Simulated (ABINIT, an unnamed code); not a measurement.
# ZnSe (Stilleite): one GW calculation in two programs, part 2 of 2

Wanted: a cross-check of GW on ZnSe (Stilleite) between programs and kinds of potentials.

ABINIT 10.8.3 and the unnamed code; PBE and many-body steps on it, plane waves. Known limits of the many-body steps: not at the basis limit; exchange with frozen shells missing; no spin-orbit coupling; coarse k mesh.

So far. Step 4 (ABINIT, norm-conserving, Godby-Needs plasmon pole): The gap on the mesh goes from 1.29 eV to 2.57 eV, a correction of +1.28 eV. Step 5 (unnamed code, norm-conserving, Godby-Needs plasmon pole): Against G0W0 in ABINIT (4×4×4 mesh, 60 bands, screening to 114.3 eV, Godby-Needs plasmon pole), the gap moves by −0.024 eV.

**6. The unnamed code, PAW, contour deformation**

This step: G0W0 on PBE, plane waves, PAW.

The input, input.yaml:

```yaml
crystal:
  lattice:
    - [0.0, 2.8338, 2.8338]
    - [2.8338, 0.0, 2.8338]
    - [2.8338, 2.8338, 0.0]
  atoms:
    - { symbol: Zn, position: [0.0, 0.0, 0.0] }
    - { symbol: Se, position: [0.25, 0.25, 0.25] }
kpoints:
  mp_grid: { grid: [4, 4, 4] }
hamiltonian:
  xc: pbe
scf:
  occupations: { method: fixed }
gw:
  n_empty_bands: 42
  ecut_chi: 114.29
  qp_bands: [v2, c2]
  qp_kpoints: [[0.0, 0.0, 0.0]]
  screening: { model: contour_deformation }
```

The run is started by

```bash
dft run input.yaml --threads 4 --pin off --max-ram 5529MiB --backend cpu --events-out ev --progress --plain --runs-dir out
```

Numbers of over 12 decimals in the logs are rounded to 6 here.

Output:

```text
[...]
Crystal: 2 atoms, lattice volume = 45.513 Å³
Basis set: ecut = 420 eV, 893 PW (Γ)
Bands: 18, of which v1, the nominal top of the filled ones, is band 14 counted from 1 (13 counted from 0)
Symmetry: 24 space group operations
[...]
k-points: 8 of 64 (time reversal used)
[...]
SCF iter   1: F=—  HF=-8789.459623 eV  |F-HF|=—  |Δ(HF+E_count)|=         —  Δρ=7.17e-4  dr2=2.90e-4  ethr=1.77e-3  ⟨swp⟩=5.0  Hψ=660  notcnv=0  defer=11
[...]
SCF iter   6: F=-8789.459603 eV  HF=-8789.459603 eV  |F-HF|=2.16e-9  |Δ(HF+E_count)|=   8.85e-8  Δρ=4.18e-6  dr2=3.69e-9  ethr=3.57e-10  ⟨swp⟩=5.5  Hψ=568  notcnv=0
SCF 1 converged in 6 iterations: F = -8789.459603 eV  dr2 = 3.69e-9
[...]
NSCF: frozen V_eff on 8 k-points
G₀W₀ screening: q 1/8
[... further progress lines ...]
[...]
SCF converged after 6 iterations
Free energy (F): -8789.459603 eV
[...]
Internal energy: -8789.459603 eV  (E = F + TS)
E sigma→0 (E₀):  -8789.459603 eV
Fermi energy:    6.808588 eV
[...]
--- Band table (eV; the first three rows and the last of 8) ---
  k-point 0: bands = [... 10 lower, 0.6084, 6.8086, 6.8086, 6.8086, 8.0842, 12.5971, 12.5971, 12.5971]
  k-point 1: bands = [... 10 lower, 0.6085, 3.7543, 6.3303, 6.3303, 9.5424, 13.2301, 13.2301, 13.3651]
  k-point 2: bands = [... 10 lower, 0.7680, 1.5709, 5.9382, 5.9382, 9.3373, 13.1782, 13.1782, 15.3694]
  k-point 7: bands = [... 10 lower, 0.9097, 2.1114, 4.0402, 4.1395, 12.2794, 12.3501, 13.7585, 14.5115]
--- G₀W₀: contour deformation, 6 samples at zero and on the imaginary axis and 2 off it, 64 q-points, 42 empty bands' worth ---
[...]
0    13      6.8086   -21.9523     2.6879   -18.8521  0.7519     6.3905     6.3963  root
     0    14      6.8086   -21.9523     2.6879   -18.8521  0.7519     6.3905     6.3963  root
     0    15      8.0842    -9.4842    -3.6667   -13.7998  0.7765     8.7499     8.7331  root
     0    16     12.5971    -6.9156    -4.2053   -11.6469  0.7614    13.1345    13.1231  root
```

Run time: 3.9 s. Hardware: 4 threads of Arm Neoverse N1, shared host; peak memory 0.33 GiB; 12 s of CPU time.

Numbers from this step:

```yaml
g0w0_gap_on_the_points_computed: 2.337 eV
starting_gap_on_the_mesh: 1.276 eV
z_at_the_valence_top: 0.7519
z_at_the_conduction_bottom: 0.7765
k_of_the_valence_top: 0, 0, 0
k_of_the_conduction_bottom: 0, 0, 0
gap_by_the_linearised_equation: 2.359 eV
```

Against G0W0 in ABINIT (4×4×4 mesh, 60 bands, screening to 114.3 eV, Godby-Needs plasmon pole), the gap moves by −0.235 eV.

**7. The unnamed code, norm-conserving, contour deformation**

This step: G0W0 on PBE, plane waves, norm-conserving pseudopotentials.

Changes to input.yaml since step 6:

```diff
@@ -12,2 +12,3 @@
   xc: pbe
+  pseudopotentials: { kind: nc, accuracy: standard }
 scf:
@@ -20 +21,4 @@
   screening: { model: contour_deformation }
+  pair_densities: pseudo
+basis:
+  ecutwfc: 1061.24
```

Output:

```text
[...]
Crystal: 2 atoms, lattice volume = 45.513 Å³
Basis set: ecut = 1061.24 eV, 3527 PW (Γ)
Bands: 22, of which v1, the nominal top of the filled ones, is band 18 counted from 1 (17 counted from 0)
Symmetry: 24 space group operations
[...]
k-points: 8 of 64 (time reversal used)
[...]
k-point 7: bands = [... 14 lower, 2.5123, 3.7189, 5.6470, 5.7479, 13.8867, 13.9575, 15.3693, 16.1205]
[...]
0    17      8.4121   -20.5413     3.0442   -16.5638  0.7549     7.4310     7.4788  root
     0    18      8.4121   -20.5413     3.0442   -16.5638  0.7549     7.4310     7.4788  root
     0    19      9.6896    -8.8923    -3.5128   -12.6385  0.7767     9.9245     9.9229  root
     0    20     14.2073    -6.0157    -4.2502   -10.8945  0.7622    14.8532    14.8358  root
[key lines of the parts left out:]
SCF converged after 8 iterations
Free energy (F): -8988.680186 eV
Fermi energy:    8.412128 eV
```

It took 9 s on 4 threads; peak memory 0.43 GiB; 32 s of CPU time.

This step gave:

```yaml
g0w0_gap_on_the_points_computed: 2.444 eV
starting_gap_on_the_mesh: 1.277 eV
k_of_the_valence_top: 0, 0, 0
k_of_the_conduction_bottom: 0, 0, 0
gap_by_the_linearised_equation: 2.494 eV
```

Against G0W0 in the unnamed code (4×4×4 mesh, 56 bands, screening to 114.29 eV, contour deformation), the gap moves by +0.107 eV.

**8. The runs together**

Times are wall times on the hardware named with each run, good to a factor of about two. A run's time includes the screening step that it read.

| run | mesh | bands | screening cutoff (eV) | DFT gap (eV) | gap on the mesh (eV) | direct (eV) | ε∞ used | time |
| --- | --- | --- | --- | --- | --- | --- | --- | --- |
| ABINIT, norm-conserving, Godby-Needs plasmon pole | 4×4×4 | 60 | 114.3 | 1.288 | 2.572 | 2.572 | 13.96 | - |
| unnamed code, norm-conserving, Godby-Needs plasmon pole | 4×4×4 | 60 | 114.29 | 1.277 | 2.548 | - | 13.48 | 7.9 s |
| unnamed code, PAW, contour deformation | 4×4×4 | 56 | 114.29 | 1.276 | 2.337 | - | 13.55 | 3.9 s |
| unnamed code, norm-conserving, contour deformation | 4×4×4 | 60 | 114.29 | 1.277 | 2.444 | - | 13.48 | 9 s |

**9. What came out**

| Quantity | Value |
| --- | --- |
| ABINIT, norm-conserving, Godby-Needs plasmon pole | 2.572 eV |
| unnamed code, norm-conserving, Godby-Needs plasmon pole | 2.548 eV |
| unnamed code, PAW, contour deformation | 2.337 eV |
| unnamed code, norm-conserving, contour deformation | 2.444 eV |
| known limits | not at the basis limit; exchange with frozen shells missing; no spin-orbit coupling; coarse k mesh |

In words: unnamed code, norm-conserving, Godby-Needs plasmon pole lies −0.024 eV from ABINIT, norm-conserving, Godby-Needs plasmon pole; the starts differ by −0.011 eV and the shifts by −0.013 eV. The unnamed code solves the quasiparticle equation for its root while ABINIT linearises it; linearised, the unnamed code gives 2.556 eV, −0.016 eV from ABINIT. The unnamed code, PAW, contour deformation lies −0.235 eV from ABINIT, norm-conserving, Godby-Needs plasmon pole; the starts differ by −0.012 eV and the shifts by −0.223 eV. The unnamed code solves the quasiparticle equation for its root while ABINIT linearises it; linearised, the unnamed code gives 2.359 eV, −0.213 eV from ABINIT. The unnamed code, norm-conserving, contour deformation lies −0.128 eV from ABINIT, norm-conserving, Godby-Needs plasmon pole; the starts differ by −0.011 eV and the shifts by −0.117 eV. The unnamed code solves the quasiparticle equation for its root while ABINIT linearises it; linearised, the unnamed code gives 2.494 eV, −0.079 eV from ABINIT. Rows with PAW differ in potentials and in the treatment of core-valence exchange; only pairs with norm-conserving files and the same frequency model test the programs themselves. The unnamed code builds its density on the GW mesh itself and its time holds the whole chain; ABINIT read a density from a denser mesh. Bands and cutoff are finite, so the gap is not at the basis limit. The miss can reach some tenths of an eV and take either sign; the mesh is an error of its own. In the G0W0 runs levels were corrected at 1 k point alone, so a gap called «on the mesh» is the least over those, and an edge elsewhere would be missed. The 4×4×4 mesh is coarse for this cell (its supercell is 16 Å along the shortest edge). The RPA ε∞ on it, from the PBE start, is 13.48; such meshes misread the long-range screening, most where the gap is narrow. The norm-conserving file of at least one element keeps a d shell over frozen s and p shells of the same row. Exchange with those shells is missing from the self-energy, an error of 0.3 to 0.9 eV in cases checked, whose sign depends on which edge lies on those atoms. The many-body steps are scalar-relativistic: spin-orbit coupling is not in them.

[Paths, hosts, dates, memory and timing lines, banners, echoed tables and standing remarks are left out of the program output.]

[Logs are printed without paths, hosts, clocks, repeated set-up lines and the standing remarks that a program may print on its own settings, such as how far it seeks lower states.]

[Runs of the session that timed out or met a known fault of the program may be left out.]

[Hosts, paths, dates, database ids (printed as entryN), source tags and the programs' standing remarks are cut or masked in the printed files.]

[G0W0 gaps are taken among the corrected bands and points alone; a level outside them can change the order at an edge.]

[Where the unnamed code stands beside ABINIT at settings called matched, ABINIT's density can come from a denser mesh and the files from another edition; pairs whose starting gaps differed by over 0.03 eV were left out, so agreement reads better than it is.]
